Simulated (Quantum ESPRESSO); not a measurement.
# NaF (Villiaumite): modes at Γ and the response to a field, part 2 of 2

Aim: the zone-centre modes of NaF (Villiaumite).

Quantum ESPRESSO 7.5; DFT LDA, scalar-relativistic, plane waves, PseudoDojo norm-conserving pseudopotentials.

So far. Step 2 (A probe with smearing): A gap of 6.0 eV opens on this mesh, so the crystal is taken as an insulator; the start stands at -4.0 GPa. Step 4 (Self-consistent run for the response): The cell stands at -0.0030 GPa, close enough for phonons. The relaxed cell has a = 4.502 Å (conventional setting).

The database entry behind the starting cell differs from later determinations by our own check (0.1 to 0.3 % short, probably kX units), so it need not match the best structure at ambient conditions.

## (5) Linear response at Γ

At q = 0 one unit cell holds all displacements; symmetry groups them into irreducible representations that are solved one by one. The response to a field gives ε∞ and the Born charges, which polar modes need.

ph.in

```
phonons
 &inputph
    prefix='x',
    outdir='./tmp',
    fildyn='g.dyn',
    tr2_ph=1.0d-18,
    epsil=.true.,
 /
0.000000000000 0.000000000000 0.000000000000
```

On the command line:

```
OMP_NUM_THREADS=1 mpirun -n 4 ph.x -nk 4 -in ph.in > ph.out
```

What it wrote:

```text
[banners, grids, parts of the stress and lines that vanish by symmetry left out]
[banner, memory and clock lines left out]
Program PHONON v.7.5

     ./tmp/x.save/

     IMPORTANT: XC functional enforced from input :
     Exchange-correlation= PW
                           (   1   4   0   0   0   0   0)
     Any further DFT definition will be discarded
     Please, verify this is what you really want

     G-vector sticks info

     Reading collected, re-writing distributed wavefunctions in ./tmp/

     Number and degeneracy of irreps per q-point
       N         xq(1)         xq(2)         xq(3)   N irreps
       1   0.000000000   0.000000000   0.000000000       2
        3   3

     Calculation of q =    0.0000000   0.0000000   0.0000000

     phonons

     bravais-lattice index     =            0
     lattice parameter (alat)  =       6.0163  a.u.
     unit-cell volume          =     153.9862 (a.u.)^3
     number of atoms/cell      =            2
     number of atomic types    =            2
     kinetic-energy cut-off    =      88.0000  Ry
     charge density cut-off    =     352.0000  Ry
     convergence threshold     =      1.0E-18
     beta                      =       0.7000
     number of iterations used =            4
     Exchange-correlation= PW
                           (   1   4   0   0   0   0   0)

     celldm(1)=    6.01634  celldm(2)=    0.00000  celldm(3)=    0.00000
     celldm(4)=    0.00000  celldm(5)=    0.00000  celldm(6)=    0.00000

     crystal axes: (cart. coord. in units of alat)
               a(1) = (  0.0000  0.7071  0.7071 )
               a(2) = (  0.7071  0.0000  0.7071 )
               a(3) = (  0.7071  0.7071  0.0000 )

     reciprocal axes: (cart. coord. in units 2 pi/alat)
               b(1) = ( -0.7071  0.7071  0.7071 )
               b(2) = (  0.7071 -0.7071  0.7071 )
               b(3) = (  0.7071  0.7071 -0.7071 )

     Atoms inside the unit cell:

     Cartesian axes

     site n.  atom      mass           positions (alat units)
        1  Na     22.9898   tau(    1) = (    0.00000    0.00000    0.00000  )
        2  F      18.9984   tau(    2) = (    0.70711    0.70711    0.70711  )

     Computing dynamical matrix for
                    q = (   0.0000000   0.0000000   0.0000000 )

     49 Sym.Ops. (with q -> -q+G )

     G cutoff =  322.7360  (  17153 G-vectors)     FFT grid: ( 36, 36, 36)
     number of k points=    29
                       cart. coord. in units 2pi/alat
        k(    1) = (   0.0000000   0.0000000   0.0000000), wk =   0.0039062
        k(    2) = (   0.0883883   0.0883883  -0.0883883), wk =   0.0312500
        k(    3) = (   0.1767767   0.1767767  -0.1767767), wk =   0.0312500
        [... further k-points left out ...]

     PseudoPot. # 1 for Na read from file:
     ./pseudo/Na.upf
     Pseudo is Norm-conserving, Zval =  9.0
     Using radial grid of 1968 points,  4 beta functions with:
                l(1) =   0
                l(2) =   0
                l(3) =   1
                l(4) =   1

     PseudoPot. # 2 for F  read from file:
     ./pseudo/F.upf
     Pseudo is Norm-conserving + core correction, Zval =  7.0
     Using radial grid of  824 points,  5 beta functions with:
                l(1) =   0
                l(2) =   0
                l(3) =   1
                l(4) =   1
                l(5) =   2

     Mode symmetry, O_h (m-3m)  point group:

     Electric field:
     Dielectric constant
     Born effective charges as d Force / d E

     Atomic displacements:
     There are    2 irreducible representations

     Representation     1      3 modes -  To be done

     Representation     2      3 modes -  To be done

     Alpha used in Ewald sum =   2.8000

     Electric Fields Calculation

      iter #   1   av.it.:   5.8
      thresh= 1.000E-02 alpha_mix =  0.700 |ddv_scf|^2 =  9.520E-09

      iter #   2   av.it.:  10.8
      thresh= 9.757E-06 alpha_mix =  0.700 |ddv_scf|^2 =  1.618E-10

      iter #   3   av.it.:  10.8
      thresh= 1.272E-06 alpha_mix =  0.700 |ddv_scf|^2 =  8.759E-12

      iter #   4   av.it.:  10.7
      thresh= 2.960E-07 alpha_mix =  0.700 |ddv_scf|^2 =  1.373E-13

      iter #   5   av.it.:  10.7
      thresh= 3.705E-08 alpha_mix =  0.700 |ddv_scf|^2 =  1.759E-16

      iter #   6   av.it.:  11.3
      thresh= 1.326E-09 alpha_mix =  0.700 |ddv_scf|^2 =  4.452E-18

      iter #   7   av.it.:  11.0
      thresh= 2.110E-10 alpha_mix =  0.700 |ddv_scf|^2 =  3.442E-20

     End of electric fields calculation

          Dielectric constant in cartesian axis

          (       1.930607847      -0.000000000      -0.000000000 )
          (      -0.000000000       1.930607847      -0.000000000 )
          (      -0.000000000      -0.000000000       1.930607847 )

          Effective charges (d Force / dE) in cartesian axis without acoustic sum rule applied (asr)

           atom    1  Na    Mean Z*:        0.99910
      Ex  (        0.99910        0.00000        0.00000 )
      Ey  (        0.00000        0.99910        0.00000 )
      Ez  (        0.00000        0.00000        0.99910 )
           atom    2  F     Mean Z*:       -0.99841
      Ex  (       -0.99841       -0.00000       -0.00000 )
      Ey  (        0.00000       -0.99841       -0.00000 )
      Ez  (       -0.00000       -0.00000       -0.99841 )

          Effective charges Sum: Mean:        0.00069
              0.00069        0.00000       -0.00000
              0.00000        0.00069        0.00000
              0.00000       -0.00000        0.00069

          Effective charges (d Force / dE) in cartesian axis with asr applied:
           atom    1  Na    Mean Z*:        0.99875
      E*x (        0.99875        0.00000        0.00000 )
      E*y (        0.00000        0.99875        0.00000 )
      E*z (        0.00000        0.00000        0.99875 )
           atom    2  F     Mean Z*:       -0.99875
      E*x (       -0.99875       -0.00000       -0.00000 )
      E*y (       -0.00000       -0.99875       -0.00000 )
      E*z (       -0.00000       -0.00000       -0.99875 )

     Representation #   1 modes #   1   2   3

     Self-consistent Calculation

      iter #   1   av.it.:   6.6
      thresh= 1.000E-02 alpha_mix =  0.700 |ddv_scf|^2 =  1.623E-06

      iter #   2   av.it.:  10.6
      thresh= 1.274E-04 alpha_mix =  0.700 |ddv_scf|^2 =  1.977E-09

      iter #   3   av.it.:  11.1
      thresh= 4.447E-06 alpha_mix =  0.700 |ddv_scf|^2 =  7.692E-11

      iter #   4   av.it.:  11.1
      thresh= 8.771E-07 alpha_mix =  0.700 |ddv_scf|^2 =  9.543E-13

      iter #   5   av.it.:  11.0
      thresh= 9.769E-08 alpha_mix =  0.700 |ddv_scf|^2 =  8.955E-16

      iter #   6   av.it.:  11.3
      thresh= 2.992E-09 alpha_mix =  0.700 |ddv_scf|^2 =  4.686E-17

      iter #   7   av.it.:  11.1
      thresh= 6.846E-10 alpha_mix =  0.700 |ddv_scf|^2 =  2.093E-19

     End of self-consistent calculation

     Convergence has been achieved

     Representation #   2 modes #   4   5   6

     Self-consistent Calculation

      iter #   1   av.it.:   7.1
      thresh= 1.000E-02 alpha_mix =  0.700 |ddv_scf|^2 =  2.914E-06

      iter #   2   av.it.:  10.9
      thresh= 1.707E-04 alpha_mix =  0.700 |ddv_scf|^2 =  1.133E-08

      iter #   3   av.it.:  11.1
      thresh= 1.064E-05 alpha_mix =  0.700 |ddv_scf|^2 =  4.534E-11

      iter #   4   av.it.:  11.5
      thresh= 6.733E-07 alpha_mix =  0.700 |ddv_scf|^2 =  1.768E-12

      iter #   5   av.it.:  11.5
      thresh= 1.330E-07 alpha_mix =  0.700 |ddv_scf|^2 =  8.774E-15

      iter #   6   av.it.:  11.6
      thresh= 9.367E-09 alpha_mix =  0.700 |ddv_scf|^2 =  1.237E-17

      iter #   7   av.it.:  11.5
      thresh= 3.518E-10 alpha_mix =  0.700 |ddv_scf|^2 =  6.680E-19

     End of self-consistent calculation

     Convergence has been achieved

     Number of q in the star =    1
     List of q in the star:
          1   0.000000000   0.000000000   0.000000000

          Dielectric constant in cartesian axis

          (       1.930607847      -0.000000000      -0.000000000 )
          (      -0.000000000       1.930607847      -0.000000000 )
          (      -0.000000000      -0.000000000       1.930607847 )

          Effective charges (d Force / dE) in cartesian axis without acoustic sum rule applied (asr)

           atom    1  Na    Mean Z*:        0.99910
      Ex  (        0.99910        0.00000        0.00000 )
      Ey  (        0.00000        0.99910        0.00000 )
      Ez  (        0.00000        0.00000        0.99910 )
           atom    2  F     Mean Z*:       -0.99841
      Ex  (       -0.99841       -0.00000       -0.00000 )
      Ey  (        0.00000       -0.99841       -0.00000 )
      Ez  (       -0.00000       -0.00000       -0.99841 )

          Effective charges Sum: Mean:        0.00069
              0.00069        0.00000       -0.00000
              0.00000        0.00069        0.00000
              0.00000       -0.00000        0.00069

          Effective charges (d Force / dE) in cartesian axis with asr applied:
           atom    1  Na    Mean Z*:        0.99875
      E*x (        0.99875        0.00000        0.00000 )
      E*y (        0.00000        0.99875        0.00000 )
      E*z (        0.00000        0.00000        0.99875 )
           atom    2  F     Mean Z*:       -0.99875
      E*x (       -0.99875       -0.00000       -0.00000 )
      E*y (       -0.00000       -0.99875       -0.00000 )
      E*z (       -0.00000       -0.00000       -0.99875 )

     Diagonalizing the dynamical matrix

     q = (    0.000000000   0.000000000   0.000000000 )

 **************************************************************************
     freq (    1) =       0.191279 [THz] =       6.380366 [cm-1]
     freq (    2) =       0.191279 [THz] =       6.380366 [cm-1]
     freq (    3) =       0.191279 [THz] =       6.380366 [cm-1]
     freq (    4) =       8.273752 [THz] =     275.982646 [cm-1]
     freq (    5) =       8.273752 [THz] =     275.982646 [cm-1]
     freq (    6) =       8.273752 [THz] =     275.982646 [cm-1]
 **************************************************************************

     Mode symmetry, O_h (m-3m)  point group:

     freq (   1-   3) =          6.4  [cm-1]   --> T_1u G_15  G_4- I
     freq (   4-   6) =        276.0  [cm-1]   --> T_1u G_15  G_4- I
```

Wall time 47 s (4 MPI ranks of Intel Xeon Platinum 8259CL at 2.50GHz (Skylake/Cascade Lake), shared host); 3.1 min of CPU time.

This step gave:

- miss of the charge sum rule: 6.90e-4 e
- largest acoustic frequency at the zone centre before the sum rule: 6.38 cm⁻¹
- highest optical zone-centre mode (no LO-TO term): 276.0 cm⁻¹
- lowest optical zone-centre mode: 276.0 cm⁻¹
- mean high-frequency dielectric constant: 1.931
- largest Born charge in size (third of the trace): 0.9991 e

Born charge (rows field, columns displacement), before the sum rule (e), principal values of the symmetric part by kind of site:

```
atom  atoms with these values      low   middle     high     mean
 Na1                        1   0.9991   0.9991   0.9991   0.9991
  F2                        1  -0.9984  -0.9984  -0.9984  -0.9984
```

In full for Na1:

```
0.9991 0.0000 0.0000
0.0000 0.9991 0.0000
0.0000 0.0000 0.9991
```

High-frequency dielectric tensor:

```
1.93 0.00 0.00
0.00 1.93 0.00
0.00 0.00 1.93
```

The acoustic modes at Γ come out as far as 6.4 cm⁻¹ from zero, where they should vanish, a small numerical error; the Born charges miss their sum rule by 6.9e-4 e, which is good.

## (6) Modes with the sum rule

A rigid shift of the crystal must cost nothing, but grids and finite bases break this; the acoustic sum rule is imposed before the matrix is diagonalised again. With Born charges the intensities follow, and the static dielectric tensor.

dynmat.in

```
 &input
    fildyn='g.dyn',
    asr='simple',
    fileig='dynmat.eig',
    lperm=.true.,
 /
```

On the command line:

```
dynmat.x -in dynmat.in > dynmat.out
```

What it wrote:

```text
[banner, memory and clock lines left out]
Program DYNMAT v.7.5

     Reading Dynamical Matrix from file g.dyn
     ...Force constants read
     ...epsilon and Z* read
     A direction for q was not specified:TO-LO splitting will be absent

     Polarizability (A^3 units)
     multiply by 0.763241 for Clausius-Mossotti correction
         1.689826   -0.000000   -0.000000
        -0.000000    1.689826   -0.000000
        -0.000000   -0.000000    1.689826

     IR activities are in (D/A)^2/amu units

# mode   [cm-1]    [THz]      IR
    1      0.00    0.0000    0.0000
    2      0.00    0.0000    0.0000
    3      0.00    0.0000    0.0000
    4    275.93    8.2721    2.2124
    5    275.93    8.2721    2.2124
    6    275.93    8.2721    2.2124

Electronic dielectric permittivity tensor (relative, adimensional)
         1.930608   -0.000000   -0.000000
        -0.000000    1.930608   -0.000000
        -0.000000   -0.000000    1.930608

 ... with zone-center polar mode contributions
         4.646676    0.000000    0.000000
         0.000000    4.646676    0.000000
         0.000000    0.000000    4.646676
```

Run time: 0.63 s. Hardware: 1 thread.

Read from the output:

```
highest optical zone-centre mode (no LO-TO term) : 275.9 cm⁻¹
lowest optical zone-centre mode                  : 275.9 cm⁻¹
mean static dielectric constant                  : 4.647
```

Unit eigenvectors of the mass-weighted matrix after the sum rule; no LO-TO term. Modes at Γ, with each element's share of the kinetic energy:

```
mode  frequency (cm⁻¹)  symmetry  Na %  F %
   1               0.0  acoustic    55   45
   2               0.0  acoustic    55   45
   3               0.0  acoustic    55   45
   4             275.9       T1u    45   55
   5             275.9       T1u    45   55
   6             275.9       T1u    45   55
```

Displacements in mode 5 (275.9 cm⁻¹), the largest set to 1:
```
Na1  0.00  0.00 -0.83
F2   0.00  0.00  1.00
```

Degenerate modes summed, no LO-TO term. Lines of the infrared spectrum (strongest = 100):

```
position (cm⁻¹)  lines merged  label  IR intensity, relative
            276             3    T1u                     100
```

Static dielectric tensor (ions relaxed, fixed cell):

```
4.65 0.00 0.00
0.00 4.65 0.00
0.00 0.00 4.65
```

The rule moves no optical mode by more than 0.1 cm⁻¹.

## (7) Modes along a direction of q (1 0 0)

A longitudinal polar mode sets up a macroscopic field that stiffens it; the term hangs on the direction from which q goes to zero.

dynmat.in

```
 &input
    fildyn='g.dyn',
    asr='simple',
    fileig='dynmat.eig',
    q(1)=1.0,
    q(2)=0.0,
    q(3)=0.0,
 /
```

On the command line:

```
dynmat.x -in dynmat.in > dynmat.out
```

What it wrote:

```text
[banner, memory and clock lines left out]
Program DYNMAT v.7.5

     Reading Dynamical Matrix from file g.dyn
     ...Force constants read
     ...epsilon and Z* read

     Polarizability (A^3 units)
     multiply by 0.763241 for Clausius-Mossotti correction
         1.689826   -0.000000   -0.000000
        -0.000000    1.689826   -0.000000
        -0.000000   -0.000000    1.689826

     IR activities are in (D/A)^2/amu units

# mode   [cm-1]    [THz]      IR
    1     -0.00   -0.0000    0.0000
    2      0.00    0.0000    0.0000
    3      0.00    0.0000    0.0000
    4    275.93    8.2721    2.2124
    5    275.93    8.2721    2.2124
    6    428.07   12.8333    2.2124
```

The job ended after 0.61 s (1 thread).

Numbers from this step:

- highest mode moved by the LO-TO term: 428.1 cm⁻¹

Zone-centre frequencies as printed; negative means imaginary. Modes:

```
mode  frequency (cm⁻¹)
   1                 0
   2                 0
   3                 0
   4             275.9
   5             275.9
   6             428.1
```

The field moves one mode, from 276 to 428 cm⁻¹; the others stay.

## (8) Summary of results

```
space group after relaxation                                           : Fm-3m
volume per atom                                                        : 11.4 Å³
gap on the k-mesh                                                      : 6.48 eV
highest optical zone-centre mode (no LO-TO term)                       : 275.9 cm⁻¹
highest mode moved by the LO-TO term                                   : 428.1 cm⁻¹
mean high-frequency dielectric constant                                : 1.93
largest Born charge in size (third of the trace)                       : 0.999 e
mean static dielectric constant                                        : 4.65
imaginary optical modes at the zone centre (no q mesh in this session) : none
```

What this shows: At the LDA level the optical modes of NaF (Villiaumite) at the zone centre (no LO-TO term) lie at 276 cm⁻¹. Along the directions run, the highest mode that the macroscopic field moves lies at 428 cm⁻¹. Lattice motion raises the mean dielectric constant from 1.931 to 4.647. The Born charge of F is -0.9984 e against a formal charge of -1, close to the ionic value. The Lyddane-Sachs-Teller relation holds: (ωLO/ωTO)² is 2.41 and ε₀/ε∞ is 2.41. Left out of this account: PBE with PseudoDojo NC, since it is gradient-corrected and no frozen-mode check or second program bears its response out; PBEsol with PseudoDojo NC, since it is gradient-corrected and no frozen-mode check or second program bears its response out. What is said of the levels holds for those shown. These are harmonic frequencies at zero temperature: anharmonic shifts and linewidths and thermal expansion are left out.

[Host names and launcher messages were left out of these logs when they were recorded.]

[Logs are printed without paths, hosts, clocks, repeated set-up lines and the standing remarks that a program may print on its own settings, such as how far it seeks lower states.]

[Hosts, paths, dates, database ids (printed as entryN), source tags and the programs' standing remarks are cut or masked in the printed files.]
